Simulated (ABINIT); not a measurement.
# KF (Pm-3m): G0W0 in ABINIT against the screening cutoff in the self-energy, part 2 of 2

How does the gap of KF (Pm-3m) converge in the screening cutoff in the self-energy?

ABINIT 10.8.3; LDA and many-body steps on it, plane waves. Known limits of the many-body steps: not at the basis limit; coarse k mesh.

So far. Step 2 (Screening, 4×4×4 mesh, 86 bands, screening to 176.9 eV): Local fields lower ε∞ by 9 %. On a Γ-centred mesh this coarse the value itself is usually too large, while a short band sum pulls it down. Step 5 (2.3 Ha): The gap on the mesh goes from 5.94 eV to 10.56 eV, a correction of +4.62 eV.

**6. 3.2 Ha**

Level of this step: G0W0 on LDA, plane waves, norm-conserving pseudopotentials (ABINIT).

Input file run.abi:

```
acell 3*1.0 Angstrom
rprim 
  3.258955000000 0.000000000000 0.000000000000
  0.000000000000 3.258955000000 0.000000000000
  0.000000000000 0.000000000000 3.258955000000
ntypat 2
znucl 19 9
natom 2
typat 1 2
xred 
  0.000000000000 0.000000000000 0.000000000000
  0.500000000000 0.500000000000 0.500000000000
pp_dirpath "pseudos"
pseudos "K.upf, F.upf"
ecut 36
ngkpt 4 4 4
nshiftk 1
shiftk 0 0 0
kptopt 1
chksymbreak 0
istwfk *1
occopt 1
irdwfk 1
optdriver 4
nband 86
gwcalctyp 0
ecutsigx 36
symsigma 1
nkptgw 2
kptgw 
  0.5000000000 0.5000000000 0.0000000000
  0.0000000000 0.0000000000 0.0000000000
bdgw 
  6 10
  6 11
ecuteps 3.2
irdscr 1
ppmodel 1
indata_prefix "in"
outdata_prefix "out"
tmpdata_prefix "tmp"
```

Launch:

```
OMP_NUM_THREADS=1 mpirun -n 4 abinit run.abi > log
```

The log of the run:

```text
.Version 10.8.3 of ABINIT. v10.8.2 released Aug 2026.

 Symmetries : space group Pm -3 m (#221); Bravais cP (primitive cubic)
[... echo of the input left out ...]
== DATASET  1 ==================================================================
-   mpi_nproc: 4, omp_nthreads: 1 (-1 if OMP is not activated)

--- !DatasetInfo
iteration_state: {dtset: 1, }
dimensions: {natom: 2, nkpt: 10, mband: 86, nsppol: 1, nspinor: 1, nspden: 1, mpw: 2469, }
cutoff_energies: {ecut:  36.0, pawecutdg:  -1.0, }
[...]
Band     E0 <VxcDFT>   SigX SigC(E0)      Z dSigC/dE  Sig(E)    E-E0       E
[...]
10   8.882 -10.760  -4.750  -3.203   0.888  -0.126  -8.267   2.492  11.375
       11   8.882 -10.760  -4.750  -3.203   0.888  -0.126  -8.267   2.492  11.375

== END DATASET(S) ==============================================================
================================================================================

 -outvars: echo values of variables after computation  --------
           etotal      0.0000000000E+00
            nband          86
             nkpt          10
          spgroup         221
 [... the other variables as echoed above ...]

 Calculation completed.
```

It took 3.4 s on 4 MPI ranks of Arm Neoverse V2, shared host; peak memory 0.55 GiB; 13 s of CPU time.

Numbers from this step:

| Quantity | Value |
| --- | --- |
| G0W0 gap on the points computed | 10.02 eV |
| starting gap on the mesh | 5.937 eV |
| k of the valence top | 0.5, 0.5, 0 |
| k of the conduction bottom | 0, 0, 0 |
| least direct G0W0 gap on the computed points | 10.08 eV |

Against the run before, the gap moves by −0.534 eV.

**7. 4.9 Ha**

run.abi, as its differences from that of step 6:

```diff
@@ -35,3 +35,3 @@
   6 11
-ecuteps 3.2
+ecuteps 4.9
 irdscr 1
```

The log of the run:

```text
.Version 10.8.3 of ABINIT. v10.8.2 released Aug 2026.

 Symmetries : space group Pm -3 m (#221); Bravais cP (primitive cubic)
[... echo of the input left out ...]
== DATASET  1 ==================================================================
-   mpi_nproc: 4, omp_nthreads: 1 (-1 if OMP is not activated)

--- !DatasetInfo
iteration_state: {dtset: 1, }
dimensions: {natom: 2, nkpt: 10, mband: 86, nsppol: 1, nspinor: 1, nspden: 1, mpw: 2469, }
cutoff_energies: {ecut:  36.0, pawecutdg:  -1.0, }
[...]
Band     E0 <VxcDFT>   SigX SigC(E0)      Z dSigC/dE  Sig(E)    E-E0       E
[...]
10   8.882 -10.760  -4.750  -3.179   0.887  -0.127  -8.248   2.511  11.394
       11   8.882 -10.760  -4.750  -3.179   0.887  -0.127  -8.248   2.511  11.394

== END DATASET(S) ==============================================================
================================================================================

 -outvars: echo values of variables after computation  --------
           etotal      0.0000000000E+00
            nband          86
             nkpt          10
          spgroup         221
 [... the other variables as echoed above ...]

 Calculation completed.
```

It took 4.4 s on 4 MPI ranks; peak memory 0.51 GiB.

Numbers from this step:

```
G0W0 gap on the points computed              : 9.94 eV
starting gap on the mesh                     : 5.937 eV
k of the valence top                         : 0.5, 0.5, 0
k of the conduction bottom                   : 0, 0, 0
least direct G0W0 gap on the computed points : 10.00 eV
```

Against the run before, the gap moves by −0.082 eV.

**8. 6.5 Ha**

run.abi, as its differences from that of step 7:

```diff
@@ -35,3 +35,3 @@
   6 11
-ecuteps 4.9
+ecuteps 6.5
 irdscr 1
```

The log of the run:

```text
.Version 10.8.3 of ABINIT. v10.8.2 released Aug 2026.

 Symmetries : space group Pm -3 m (#221); Bravais cP (primitive cubic)
[... echo of the input left out ...]
== DATASET  1 ==================================================================
-   mpi_nproc: 4, omp_nthreads: 1 (-1 if OMP is not activated)

--- !DatasetInfo
iteration_state: {dtset: 1, }
dimensions: {natom: 2, nkpt: 10, mband: 86, nsppol: 1, nspinor: 1, nspden: 1, mpw: 2469, }
cutoff_energies: {ecut:  36.0, pawecutdg:  -1.0, }
[...]
Band     E0 <VxcDFT>   SigX SigC(E0)      Z dSigC/dE  Sig(E)    E-E0       E
[...]
10   8.882 -10.760  -4.750  -3.182   0.887  -0.128  -8.253   2.507  11.389
       11   8.882 -10.760  -4.750  -3.182   0.887  -0.128  -8.253   2.507  11.389

== END DATASET(S) ==============================================================
================================================================================

 -outvars: echo values of variables after computation  --------
           etotal      0.0000000000E+00
            nband          86
             nkpt          10
          spgroup         221
 [... the other variables as echoed above ...]

 Calculation completed.
```

It took 6.5 s on 4 MPI ranks; peak memory 0.61 GiB.

Numbers from this step:

* G0W0 gap on the points computed: 9.883 eV
* starting gap on the mesh: 5.937 eV
* k of the valence top: 0.5, 0.5, 0
* k of the conduction bottom: 0, 0, 0
* least direct G0W0 gap on the computed points: 9.948 eV

Against the run before, the gap moves by −0.057 eV.

**9. The runs together**

Times are wall times on 4 MPI ranks of Arm Neoverse V2, shared host, good to a factor of about two. A run's time includes the screening step that it read.

```tsv
run	mesh	bands	screening cutoff (eV)	DFT gap (eV)	gap on the mesh (eV)	direct (eV)	ε∞ used	time
0.7 Ha	4×4×4	86	19	5.937	12.319	12.340	2.10	14 s
1.3 Ha	4×4×4	86	35.4	5.937	11.143	11.178	2.10	14 s
2.3 Ha	4×4×4	86	62.6	5.937	10.556	10.601	2.10	15 s
3.2 Ha	4×4×4	86	87.1	5.937	10.022	10.081	2.10	16 s
4.9 Ha	4×4×4	86	133.3	5.937	9.940	10.002	2.10	17 s
6.5 Ha	4×4×4	86	176.9	5.937	9.883	9.948	2.10	19 s
```

**10. Results**

```yaml
0p7_ha: 12.319 eV
1p3_ha: 11.143 eV
2p3_ha: 10.556 eV
3p2_ha: 10.022 eV
4p9_ha: 9.940 eV
6p5_ha: 9.883 eV
known_limits: not at the basis limit; coarse k mesh
```

In words: The setting moved: screening cutoff in the self-energy. From 0.7 Ha to 6.5 Ha the gap moves by −2.44 eV. The last step still moves it by −0.057 eV. Bands and screening cutoff are coupled, so a series along one setting does not show full convergence. Bands and cutoff are finite, so the gap is not at the basis limit. The miss can reach some tenths of an eV and take either sign; the mesh is an error of its own. In the G0W0 runs levels were corrected at 2 k points alone, so a gap called «on the mesh» is the least over those, and an edge elsewhere would be missed. The 4×4×4 mesh is coarse for this cell, which bears on the long-range parts of exchange and screening.

[Paths, hosts, dates, memory and timing lines, banners, echoed tables and standing remarks are left out of the program output.]

[Logs are printed without paths, hosts, clocks, repeated set-up lines and the standing remarks that a program may print on its own settings, such as how far it seeks lower states.]

[Runs of the session that timed out or met a known fault of the program may be left out.]

[Hosts, paths, dates, database ids (printed as entryN), source tags and the programs' standing remarks are cut or masked in the printed files.]

[G0W0 gaps are taken among the corrected bands and points alone; a level outside them can change the order at an edge.]

[Where the unnamed code stands beside ABINIT at settings called matched, ABINIT's density can come from a denser mesh and the files from another edition; pairs whose starting gaps differed by over 0.03 eV were left out, so agreement reads better than it is.]
